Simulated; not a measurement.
# Al2O3 (R-3c): B_O, q = −2

How does the lattice of Al2O3 (R-3c) respond to B_O at charge −2, and which states lie at the filling edge? The model is a cell of 80 host atoms with 1 O taken out and 1 B put in.

Method: plane-wave PAW DFT, PBEsol; relaxation and single points of a defect supercell at fixed charge in a uniform background.

## (1) The structure

The cell holds 80 atoms: 32 Al, 47 O and 1 B. Its edges and angles: a = 10.278 Å, b = 10.278 Å, c = 10.278 Å, α = 55.3°, β = 55.3°, γ = 55.3°. It derives from Al2O3 (space group R-3c). Nearest the centre at fractional (0.625, 0.278, 0.472): B49 at 0.00 Å, Al2 at 1.86 Å, Al41 at 1.86 Å, Al53 at 1.97 Å, Al54 at 1.97 Å, O16 at 2.53 Å, O80 at 2.53 Å, O58 at 2.62 Å. The cell carries charge −2.

Screening for the image-charge correction: ε∞ = (3.29, 3.29, 3.26), ε0 = (9.66, 9.66, 11.75), from a response run on this crystal (DFPT, PBEsol) at that run's own cell.

The cell's shortest repeat is 9.5 Å.

Spin is on, and the cell's moment is fixed at 1 μB.

## (2) Geometry, PBEsol

Each atom starts 0.05 Å or so off its site in a random direction: a symmetric start keeps its symmetry, and would miss off-centre moves and Jahn–Teller distortions. Forces are taken at one point at (¼, ¼, ¼). The cell holds 2 electrons more than the neutral one, with a uniform background that keeps it neutral on the whole. The electron count is odd, so at least one spin is unpaired; this run locks the moment at 1 μB.

qm2_M1.relax/input.yaml

```yaml
crystal:
  lattice:
    - [4.77330533, 2.75586912, 8.67524507]
    - [-4.77330533, 2.75586912, 8.67524507]
    - [0.0, -5.51173823, 8.67524507]
  atoms:
    - { symbol: Al, position: [0.3239766, 0.3239766, 0.3239766] }
    - { symbol: Al, position: [0.4260234, 0.4260234, 0.4260234] }
    - { symbol: Al, position: [0.0739766, 0.0739766, 0.0739766] }
    - { symbol: Al, position: [0.1760234, 0.1760234, 0.1760234] }
    - { symbol: O, position: [0.22208415, 0.02791585, 0.375] }
    - { symbol: O, position: [0.47208415, 0.125, 0.27791585] }
    - { symbol: O, position: [0.02791585, 0.375, 0.22208415] }
    - { symbol: O, position: [0.375, 0.22208415, 0.02791585] }
    - { symbol: O, position: [0.125, 0.27791585, 0.47208415] }
    - { symbol: O, position: [0.27791585, 0.47208415, 0.125] }
    - { symbol: Al, position: [0.3239766, 0.3239766, 0.8239766] }
    - { symbol: Al, position: [0.4260234, 0.4260234, 0.9260234] }
    - { symbol: Al, position: [0.0739766, 0.0739766, 0.5739766] }
    - { symbol: Al, position: [0.1760234, 0.1760234, 0.6760234] }
    - { symbol: O, position: [0.22208415, 0.02791585, 0.875] }
    - { symbol: O, position: [0.47208415, 0.125, 0.77791585] }
    - { symbol: O, position: [0.02791585, 0.375, 0.72208415] }
    - { symbol: O, position: [0.375, 0.22208415, 0.52791585] }
    - { symbol: O, position: [0.125, 0.27791585, 0.97208415] }
    - { symbol: O, position: [0.27791585, 0.47208415, 0.625] }
    - { symbol: Al, position: [0.3239766, 0.8239766, 0.3239766] }
    - { symbol: Al, position: [0.4260234, 0.9260234, 0.4260234] }
    - { symbol: Al, position: [0.0739766, 0.5739766, 0.0739766] }
    - { symbol: Al, position: [0.1760234, 0.6760234, 0.1760234] }
    - { symbol: O, position: [0.22208415, 0.52791585, 0.375] }
    - { symbol: O, position: [0.47208415, 0.625, 0.27791585] }
    - { symbol: O, position: [0.02791585, 0.875, 0.22208415] }
    - { symbol: O, position: [0.375, 0.72208415, 0.02791585] }
    - { symbol: O, position: [0.125, 0.77791585, 0.47208415] }
    - { symbol: O, position: [0.27791585, 0.97208415, 0.125] }
    - { symbol: Al, position: [0.3239766, 0.8239766, 0.8239766] }
    - { symbol: Al, position: [0.4260234, 0.9260234, 0.9260234] }
    - { symbol: Al, position: [0.0739766, 0.5739766, 0.5739766] }
    - { symbol: Al, position: [0.1760234, 0.6760234, 0.6760234] }
    - { symbol: O, position: [0.22208415, 0.52791585, 0.875] }
    - { symbol: O, position: [0.47208415, 0.625, 0.77791585] }
    - { symbol: O, position: [0.02791585, 0.875, 0.72208415] }
    - { symbol: O, position: [0.375, 0.72208415, 0.52791585] }
    - { symbol: O, position: [0.125, 0.77791585, 0.97208415] }
    - { symbol: O, position: [0.27791585, 0.97208415, 0.625] }
    - { symbol: Al, position: [0.8239766, 0.3239766, 0.3239766] }
    - { symbol: Al, position: [0.9260234, 0.4260234, 0.4260234] }
    - { symbol: Al, position: [0.5739766, 0.0739766, 0.0739766] }
    - { symbol: Al, position: [0.6760234, 0.1760234, 0.1760234] }
    - { symbol: O, position: [0.72208415, 0.02791585, 0.375] }
    - { symbol: O, position: [0.97208415, 0.125, 0.27791585] }
    - { symbol: O, position: [0.52791585, 0.375, 0.22208415] }
    - { symbol: O, position: [0.875, 0.22208415, 0.02791585] }
    - { symbol: B, position: [0.625, 0.27791585, 0.47208415] }
    - { symbol: O, position: [0.77791585, 0.47208415, 0.125] }
    - { symbol: Al, position: [0.8239766, 0.3239766, 0.8239766] }
    - { symbol: Al, position: [0.9260234, 0.4260234, 0.9260234] }
    - { symbol: Al, position: [0.5739766, 0.0739766, 0.5739766] }
    - { symbol: Al, position: [0.6760234, 0.1760234, 0.6760234] }
    - { symbol: O, position: [0.72208415, 0.02791585, 0.875] }
    - { symbol: O, position: [0.97208415, 0.125, 0.77791585] }
    - { symbol: O, position: [0.52791585, 0.375, 0.72208415] }
    - { symbol: O, position: [0.875, 0.22208415, 0.52791585] }
    - { symbol: O, position: [0.625, 0.27791585, 0.97208415] }
    - { symbol: O, position: [0.77791585, 0.47208415, 0.625] }
    - { symbol: Al, position: [0.8239766, 0.8239766, 0.3239766] }
    - { symbol: Al, position: [0.9260234, 0.9260234, 0.4260234] }
    - { symbol: Al, position: [0.5739766, 0.5739766, 0.0739766] }
    - { symbol: Al, position: [0.6760234, 0.6760234, 0.1760234] }
    - { symbol: O, position: [0.72208415, 0.52791585, 0.375] }
    - { symbol: O, position: [0.97208415, 0.625, 0.27791585] }
    - { symbol: O, position: [0.52791585, 0.875, 0.22208415] }
    - { symbol: O, position: [0.875, 0.72208415, 0.02791585] }
    - { symbol: O, position: [0.625, 0.77791585, 0.47208415] }
    - { symbol: O, position: [0.77791585, 0.97208415, 0.125] }
    - { symbol: Al, position: [0.8239766, 0.8239766, 0.8239766] }
    - { symbol: Al, position: [0.9260234, 0.9260234, 0.9260234] }
    - { symbol: Al, position: [0.5739766, 0.5739766, 0.5739766] }
    - { symbol: Al, position: [0.6760234, 0.6760234, 0.6760234] }
    - { symbol: O, position: [0.72208415, 0.52791585, 0.875] }
    - { symbol: O, position: [0.97208415, 0.625, 0.77791585] }
    - { symbol: O, position: [0.52791585, 0.875, 0.72208415] }
    - { symbol: O, position: [0.875, 0.72208415, 0.52791585] }
    - { symbol: O, position: [0.625, 0.77791585, 0.97208415] }
    - { symbol: O, position: [0.77791585, 0.97208415, 0.625] }
  host:
    repeats: [2, 2, 2]
    atoms:
      - { symbol: Al, position: [0.6479532, 0.6479532, 0.6479532] }
      - { symbol: Al, position: [0.8520468, 0.8520468, 0.8520468] }
      # ... 8 more atoms of the perfect host
total_charge: -2
basis:
  ecutwfc: 420
  xc_grid: 2
hamiltonian:
  xc: pbesol
  pseudopotentials: { kind: paw, paw: { folder: soft_1 }, xc_functional: pbe }
kpoints:
  mp_grid: { grid: [1, 1, 1], shift: [0.25, 0.25, 0.25] }
magnetization:
  spin_polarized: true
  initial_magnetization: 1
  spin_locking: { lock_magnetization: hard }
scf:
  occupations: { method: fixed }
  max_iter: 60
output:
  forces: true
  charged_corrections:
    epsilon: [3.29, 3.29, 3.26]
    static_epsilon: [9.66, 9.66, 11.75]
    defect_position: [0.625, 0.277916, 0.472084]
relax:
  f_tol: 0.02
  max_steps: 80
  random_displacement: { amplitude: 0.05, seed: 8203 }
checkpoint:
  write: "../qm2_M1.relax.run"
  compress: false
  write_wavefunctions: true
  write_every: 100000
```

On the command line:

```sh
$ dft run input.yaml --threads 4 --pin off --max-ram 7536MiB --backend cpu --events-out ev --progress --plain --runs-dir out
```

Numbers of over 12 decimals in the logs are rounded to 6 here.

The program printed:

```text
[... repeated set-up lines and file paths are left out, and long positions are rounded to six places ...]
Engine: dft, aarch64-unknown-linux-gnu
Pseudopotentials: kind: paw
Pseudopotential: Al, paw, valence charge 3, recommended cutoff 420 eV (normal), soft_1/Al.paw
Pseudopotential: O, paw, valence charge 6, recommended cutoff 420 eV (normal), soft_1/O.paw
Pseudopotential: B, paw, valence charge 3, recommended cutoff 420 eV (normal), soft_1/B.paw
Functional definition: PBEsol
  exchange = pbesol_x
  correlation = pbesol_c
Crystal: 80 atoms, lattice volume = 684.717 Å³
Basis set: ecut = 420 eV, 13355 PW (Γ), exchange–correlation on 144×144×144 points (8 copies of the dense FFT grid, shifted against one another)
Bands: 272, of which v1, the nominal top of the filled ones, is band 192 counted from 1 (191 counted from 0)
Symmetry: 1 space group operations
k-points: 1
Non-local potential: Al, projectors of the file, l = 0: 2, l = 1: 2, l = 2: 1
Non-local potential: O, projectors of the file, l = 0: 2, l = 1: 2, l = 2: 1
Non-local potential: B, projectors of the file, l = 0: 2, l = 1: 2, l = 2: 1
PAW form: soft (Blöchl's): semilocal exchange-correlation on the pseudo side does not see the compensation charge
PAW frozen core: Al, regenerated for the run's functional, and the local potential with it (the file was generated under x = pbe(κ = 0.804, μ = 0.219515), c = pbe(β = 0.066725))
PAW frozen core: O, regenerated for the run's functional, and the local potential with it (the file was generated under x = pbe(κ = 0.804, μ = 0.219515), c = pbe(β = 0.066725))
PAW frozen core: B, regenerated for the run's functional, and the local potential with it (the file was generated under x = pbe(κ = 0.804, μ = 0.219515), c = pbe(β = 0.066725))
PAW one-centre angular grid: Al, 110 points (default); XC on 64 Gauss nodes
PAW one-centre angular grid: O, 110 points (default); XC on 64 Gauss nodes
PAW one-centre angular grid: B, 110 points (default); XC on 64 Gauss nodes
Initial density: superposition of atomic densities (chi_scale 0.1, normalization cell, long waves kept (reshape's long-wave potential 0.37 eV rms))
Starting moments: Σ|m| = 1 μB on 80 of 80 sites
Initial wavefunctions: pseudopotential atomic-orbital guess
Functional: x = pbesol(κ = 0.804, μ = 0.123457), c = pbesol(β = 0.046)
SCF iter   1: F=—  HF=-43420.593486 eV  |F-HF|=—  |Δ(HF+E_count)|=         —  Δρ=5.60e-2 (↑5.60e-2 ↓5.40e-2)  dr2=1.11e2  dr2_m=1.68e-1  M=1.000 μB ∫|m|=1.014 μB  β_m=0.30  ethr=3.10e-3  ⟨swp⟩=5.0  Hψ=1684  notcnv=0  defer=156
preconditioner: auto → Resta (q_TF=auto, 2.477 Å⁻¹)  ε∞=3.4  [insulator: Δε(μ)=0.367 eV  Ē_g=18.044 eV  n_scr=174 (ndim 8)  ℏωp=27.8 eV  f_vac=0.000  ε∞_Penn≈3.4]
spin=Collinear: Resta preconditioning applied to the charge; magnetization (m = ρ↑ − ρ↓) channel mixes plain (no charge-response kernel on spin).
SCF iter   2: F=—  HF=-43398.566433 eV  |F-HF|=—  |Δ(HF+E_count)|=    2.20e1  Δρ=3.04e-2 (↑3.04e-2 ↓2.91e-2)  dr2=3.71e1  dr2_m=1.19e-1  M=1.000 μB ∫|m|=1.029 μB  β_m=0.48  ethr=3.10e-3  ⟨swp⟩=2.5  Hψ=891  notcnv=0  defer=157
SCF iter   3: F=—  HF=-43387.719030 eV  |F-HF|=—  |Δ(HF+E_count)|=    1.08e1  Δρ=1.05e-2 (↑1.05e-2 ↓1.03e-2)  dr2=2.24e0  dr2_m=6.05e-3  M=1.000 μB ∫|m|=1.050 μB  β_m=0.63  ethr=3.10e-3  ⟨swp⟩=3.0  Hψ=866  notcnv=0  defer=157
SCF iter   4: F=—  HF=-43387.234052 eV  |F-HF|=—  |Δ(HF+E_count)|=   4.85e-1  Δρ=2.74e-3 (↑2.74e-3 ↓2.59e-3)  dr2=1.66e-1  dr2_m=1.77e-3  M=1.000 μB ∫|m|=1.065 μB  β_m=0.74  ethr=5.84e-4  ⟨swp⟩=3.5  Hψ=862  notcnv=0  defer=157
SCF iter   5: F=—  HF=-43387.225385 eV  |F-HF|=—  |Δ(HF+E_count)|=   8.67e-3  Δρ=1.57e-3 (↑1.57e-3 ↓1.50e-3)  dr2=5.66e-2  dr2_m=2.65e-4  M=1.000 μB ∫|m|=1.072 μB  β_m=0.63  ethr=4.33e-5  ⟨swp⟩=3.0  Hψ=862  notcnv=0  defer=157
SCF iter   6: F=—  HF=-43387.213790 eV  |F-HF|=—  |Δ(HF+E_count)|=   1.16e-2  Δρ=2.60e-4 (↑2.60e-4 ↓2.60e-4)  dr2=2.36e-3  dr2_m=6.01e-5  M=1.000 μB ∫|m|=1.073 μB  β_m=0.81  ethr=1.48e-5  ⟨swp⟩=2.5  Hψ=711  notcnv=0  defer=157
SCF iter   7: F=—  HF=-43387.214728 eV  |F-HF|=—  |Δ(HF+E_count)|=   9.38e-4  Δρ=1.68e-4 (↑1.68e-4 ↓1.44e-4)  dr2=1.14e-3  dr2_m=1.73e-5  M=1.000 μB ∫|m|=1.072 μB  β_m=0.77  ethr=6.16e-7  ⟨swp⟩=3.0  Hψ=776  notcnv=0  defer=157
SCF iter   8: F=—  HF=-43387.214579 eV  |F-HF|=—  |Δ(HF+E_count)|=   1.49e-4  Δρ=4.91e-5 (↑4.91e-5 ↓4.59e-5)  dr2=1.09e-4  dr2_m=2.62e-6  M=1.000 μB ∫|m|=1.072 μB  β_m=0.87  ethr=2.97e-7  ⟨swp⟩=3.0  Hψ=695  notcnv=0  defer=157
SCF iter   9: F=—  HF=-43387.214571 eV  |F-HF|=—  |Δ(HF+E_count)|=   8.33e-6  Δρ=2.33e-5 (↑2.28e-5 ↓2.33e-5)  dr2=1.15e-5  dr2_m=1.42e-7  M=1.000 μB ∫|m|=1.072 μB  β_m=0.74  ethr=2.84e-8  ⟨swp⟩=2.0  Hψ=622  notcnv=0  defer=157
SCF iter  10: F=-43387.214569 eV  HF=-43387.214569 eV  |F-HF|=7.20e-8  |Δ(HF+E_count)|=   1.99e-6  Δρ=3.58e-6 (↑2.91e-6 ↓3.58e-6)  dr2=2.30e-7  dr2_m=1.23e-8  M=1.000 μB ∫|m|=1.072 μB  ethr=2.61e-9  ⟨swp⟩=4.0  Hψ=1246  notcnv=0
SCF 1 converged in 10 iterations: F = -43387.214569 eV  dr2 = 2.30e-7
  greatest PAW one-centre occupation: 0.864 electrons in one spin orbital (limit 2), on the O atom at site 56 (counted from 0), in its partial waves of l = 0
relax step   1: F+E_penalty+E_count = -43387.21456851 eV  Δ(F+E_penalty+E_count) = +0.000e0 eV  max|allowed force component| = 3.225e0 eV/Å  Δτ_max = 0.0000 Å  (10 SCF iters, dr2 threshold 1.00e-5 eV, accepted)
[... the SCF cycles and remarks between the steps are left out from here to the last step ...]
relax step   2: F+E_penalty+E_count = -43389.64955425 eV  Δ(F+E_penalty+E_count) = -2.435e0 eV  max|allowed force component| = 1.584e0 eV/Å  Δτ_max = 0.1188 Å  (6 SCF iters, dr2 threshold 1.00e-4 eV, accepted)
relax step   3: F+E_penalty+E_count = -43390.91202361 eV  Δ(F+E_penalty+E_count) = -1.262e0 eV  max|allowed force component| = 4.322e-1 eV/Å  Δτ_max = 0.0947 Å  (6 SCF iters, dr2 threshold 1.00e-4 eV, accepted)
relax step   4: F+E_penalty+E_count = -43390.93935472 eV  Δ(F+E_penalty+E_count) = -2.733e-2 eV  max|allowed force component| = 1.541e-1 eV/Å  Δτ_max = 0.0390 Å  (5 SCF iters, dr2 threshold 1.39e-5 eV, accepted)
relax step   5: F+E_penalty+E_count = -43390.94211732 eV  Δ(F+E_penalty+E_count) = -2.763e-3 eV  max|allowed force component| = 6.296e-2 eV/Å  Δτ_max = 0.0136 Å  (6 SCF iters, dr2 threshold 1.77e-6 eV, accepted)
relax step   6: F+E_penalty+E_count = -43390.94253839 eV  Δ(F+E_penalty+E_count) = -4.211e-4 eV  max|allowed force component| = 2.398e-2 eV/Å  Δτ_max = 0.0036 Å  (5 SCF iters, dr2 threshold 5.04e-7 eV, accepted)
SCF iter   1: F=—  HF=-43390.942142 eV  |F-HF|=—  |Δ(HF+E_count)|=         —  Δρ=3.51e-5 (↑3.51e-5 ↓3.04e-5)  dr2=3.54e-5  dr2_m=4.60e-7  M=1.000 μB ∫|m|=1.080 μB  β_m=0.30  ethr=8.08e-8  ⟨swp⟩=5.0  Hψ=990  notcnv=0  defer=153
SCF iter   2: F=—  HF=-43390.942594 eV  |F-HF|=—  |Δ(HF+E_count)|=   4.52e-4  Δρ=2.37e-5 (↑2.37e-5 ↓2.06e-5)  dr2=1.56e-5  dr2_m=2.16e-7  M=1.000 μB ∫|m|=1.080 μB  β_m=0.60  ethr=9.24e-9  ⟨swp⟩=2.0  Hψ=566  notcnv=0  defer=150
SCF iter   3: F=—  HF=-43390.942589 eV  |F-HF|=—  |Δ(HF+E_count)|=   4.95e-6  Δρ=3.58e-6 (↑3.43e-6 ↓3.58e-6)  dr2=2.45e-7  dr2_m=3.66e-9  M=1.000 μB ∫|m|=1.080 μB  β_m=0.62  ethr=4.08e-9  ⟨swp⟩=3.0  Hψ=647  notcnv=0  defer=150
iter 4 did not close the SCF: its close was put off for a magnetic moment that had not settled (scf_convergence_deferred on its scf_iter line)
SCF iter   4: F=-43390.942589 eV  HF=-43390.942589 eV  |F-HF|=1.45e-8  |Δ(HF+E_count)|=   3.16e-8  Δρ=1.52e-6 (↑1.39e-6 ↓1.52e-6)  dr2=4.38e-8  dr2_m=6.71e-10  M=1.000 μB ∫|m|=1.080 μB  β_m=0.71  ethr=2.61e-11  ⟨swp⟩=4.0  Hψ=1280  notcnv=0
SCF iter   5: F=-43390.942589 eV  HF=-43390.942589 eV  |F-HF|=9.90e-10  |Δ(HF+E_count)|=   3.67e-9  Δρ=3.41e-7 (↑3.09e-7 ↓3.41e-7)  dr2=2.33e-9  dr2_m=3.30e-11  M=1.000 μB ∫|m|=1.080 μB  ethr=1.14e-11  ⟨swp⟩=1.0  Hψ=1241  notcnv=0
SCF 7 converged in 5 iterations: F = -43390.942589 eV  dr2 = 2.33e-9
relax step   7: F+E_penalty+E_count = -43390.94258883 eV  Δ(F+E_penalty+E_count) = -5.045e-5 eV  max|allowed force component| = 1.645e-3 eV/Å  Δτ_max = 0.0009 Å  (5 SCF iters, accepted)
NSCF: frozen V_eff on 1 k-points
the band table was solved once a step of the walk had ended and its energy, with any forces and stress, was formed, with the checks that follow a solve (2832 applications of the Hamiltonian). They found nothing against the state; [...]
SCF converged after 5 iterations
Magnetization: 1.0000 μB (192.0000 up, 191.0000 down)
Absolute magnetization: 1.0828 μB (∫|ρ↑−ρ↓|, with the PAW one-centre terms)
Spin contamination: 0.0030 ħ² per cell (⟨S²⟩ above its minimum at these occupations)
Per-site moments (μB) at R_I (Å): [(3.6834960273321695e-5, 0.760513), (0.00439267, 0.779789), (3.799251996325196e-5, 0.764803), [... 77 left out ...]
Free energy (F): -43390.942589 eV
Harris-Foulkes:  -43390.942589 eV  (|F-HF|=9.90e-10)
Internal energy: -43390.942589 eV  (E = F + TS)
E sigma→0 (E₀):  -43390.942589 eV
Fermi energy:    11.758229 (↑ 11.758229, ↓ 11.500789) eV
--- Per-component energies (eV) ---
  E_band       = 482.334742
  E_kinetic    = 9021.305854
  E_local      = -15631.663946  (includes V_loc(G=0)·N_el)
  E_nonlocal   = 2797.180506
  E_hartree    = 5940.757324
  E_xc         = -4665.898905
  E_vxc        = -5392.807038  (∫ρ·V_xc dr)
  E_paw        = -22104.351004  (= ΣΔE_a)
  E_vpaw       = -2193.231063  (= ΣTr[D̂ρ^β])
  E_aug_tail   = 0.037353  (compensation charges beyond the density's cutoff)
  E_ewald      = -18750.595464
  E_core_change = 2.285693  (= ΣΔE_core)
  E_smearing   = -0.000000  (= −TS)
  E_closure    = -0.000000  (closes the sum)
  E_deformation_potential = -37.225580  (in the stress; not in F)
  Σ components = -43390.942589   (vs F -43390.942589, Δ=0.00e0)
--- Forces (eV/Å), atoms counted from 1 ---
  atom   1  Al     0.00027762     0.00026850     0.00043153
  atom   2  Al     0.00025595    -0.00027876    -0.00043570
  [... 13 atoms left out ...]
  atom  16  O      0.00019350     0.00031990     0.00008730
  [... 1 atom left out ...]
  atom  18  O      0.00078740     0.00062335     0.00116916
  [... 22 atoms left out ...]
  atom  41  Al     0.00008946    -0.00044959     0.00036953
  [... 3 atoms left out ...]
  atom  45  O     -0.00057165    -0.00009225     0.00011425
  [... 3 atoms left out ...]
  atom  49  B     -0.00091310     0.00140544     0.00004972
  [... 3 atoms left out ...]
  atom  53  Al    -0.00067836    -0.00061786    -0.00164527
  atom  54  Al     0.00095435     0.00043071     0.00149211
  [... 3 atoms left out ...]
  atom  58  O     -0.00090676    -0.00030618    -0.00108191
  [... 21 atoms left out ...]
  atom  80  O     -0.00032915    -0.00014029    -0.00010524
  max |Σ_I F_I| component: 4.81e-6 eV/Å
--- Charged-cell corrections in eV (Makov–Payne, q = -2.000 e, ε = [9.660, 9.660, 11.750]) ---
  F (periodic)     = -43390.942589  (uncorrected; the corrections below are reported, never added to it)
  E_corr1          = +0.915199  (monopole, q²α_M/2ε̄L, of the cell on which ε is isotropic)
  F Makov-Payne    = -43390.027390  (F + E_corr1; no measured alignment; for a localised charge, not one spread in a band: unchecked)
  no potential alignment in this run, which stands beside a crystal: run the host's input off dft write-host-input, and read the two finished runs by dft place-levels (neither reads a slab, a wire or a sheet, whose cell leaves a vacuum)
--- Band table (eV) ---
  k-point 0 ↑: bands = ["-11.6677", "-11.1481", "-10.7704", "-10.7039", [... 264 left out ...] "20.4982", "20.5442", "20.5954", "20.6135"]
  k-point 0 ↓: bands = ["-11.6643", "-11.1445", "-10.7692", "-10.7011", [... 264 left out ...] "20.5106", "20.5638", "20.6007", "20.6301"]
--- Relaxed structure (7 steps of the walk, 7 accepted, 0 SCFs on fresh bases) ---
  F+E_penalty+E_count = -43390.94258883 eV   max|allowed force component| = 1.645e-3 eV/Å
  atoms:
    - { symbol: Al, position: [0.323908, 0.321713, 0.325706] }
    - { symbol: Al, position: [0.420849, 0.435649, 0.421885] }
    [... 13 atoms left out ...]
    - { symbol: O, position: [0.460502, 0.114762, 0.796981] }
    [... 1 atom left out ...]
    - { symbol: O, position: [0.361127, 0.216063, 0.530321] }
    [... 22 atoms left out ...]
    - { symbol: Al, position: [0.829588, 0.327379, 0.313613] }
    [... 3 atoms left out ...]
    - { symbol: O, position: [0.722883, 0.022082, 0.375904] }
    [... 3 atoms left out ...]
    - { symbol: B, position: [0.625219, 0.282325, 0.466937] }
    [... 3 atoms left out ...]
    - { symbol: Al, position: [0.557421, 0.086081, 0.580947] }
    - { symbol: Al, position: [0.693013, 0.168317, 0.663184] }
    [... 3 atoms left out ...]
    - { symbol: O, position: [0.889308, 0.218942, 0.533201] }
    [... 21 atoms left out ...]
    - { symbol: O, position: [0.789935, 0.952284, 0.634502] }
```

Elapsed: 1.9 min, on 4 threads of Arm Neoverse V1, shared host; peak memory 2.3 GiB.

Step by step:

```tsv
step	energy less that of the first step (eV)	largest force component (eV/Å)
1	0.0000	3.2248
2	-2.4350	1.5841
3	-3.6975	0.4322
4	-3.7248	0.1541
5	-3.7275	0.0630
6	-3.7280	0.0240
7	-3.7280	0.0016
```

The atoms that moved most (Å, from the sites as typed, ahead of the random displacement, the mean shift of all atoms taken out):

```tsv
atom	dx	dy	dz	length
O18	-0.041	-0.069	-0.147	0.168
O58	0.080	0.001	0.147	0.168
O16	-0.010	-0.166	-0.019	0.167
O80	0.149	-0.075	0.019	0.167
Al53	-0.140	-0.051	0.026	0.152
Al54	0.115	0.096	-0.026	0.152
O47	-0.062	0.065	-0.116	0.147
O65	-0.025	0.086	0.116	0.147
```

The largest force component ends at 0.0016 eV/Å, within the tolerance of 0.02 eV/Å. The energy fell by 3.73 eV, counted from the randomly displaced start.

Neighbours of B49 at the end:

```tsv
atom	distance (Å)
Al41	1.903
Al2	1.903
Al53	1.977
Al54	1.977
O80	2.735
O16	2.735
O45	2.786
O57	2.786
O58	2.800
O18	2.800
```

[end of part 1 of 2]

[Logs are printed without paths, hosts, clocks, repeated set-up lines and the standing remarks that a program may print on its own settings, such as how far it seeks lower states.]

[Hosts, paths, dates, database ids (printed as entryN), source tags and the programs' standing remarks are cut or masked in the printed files.]

[A defect's name tells the site on which it was built; relaxed atoms can leave that site.]

[For some hosts the program warned that the k-mesh of the response run may be too coarse for force constants and the static dielectric constant; such warnings are not shown here.]
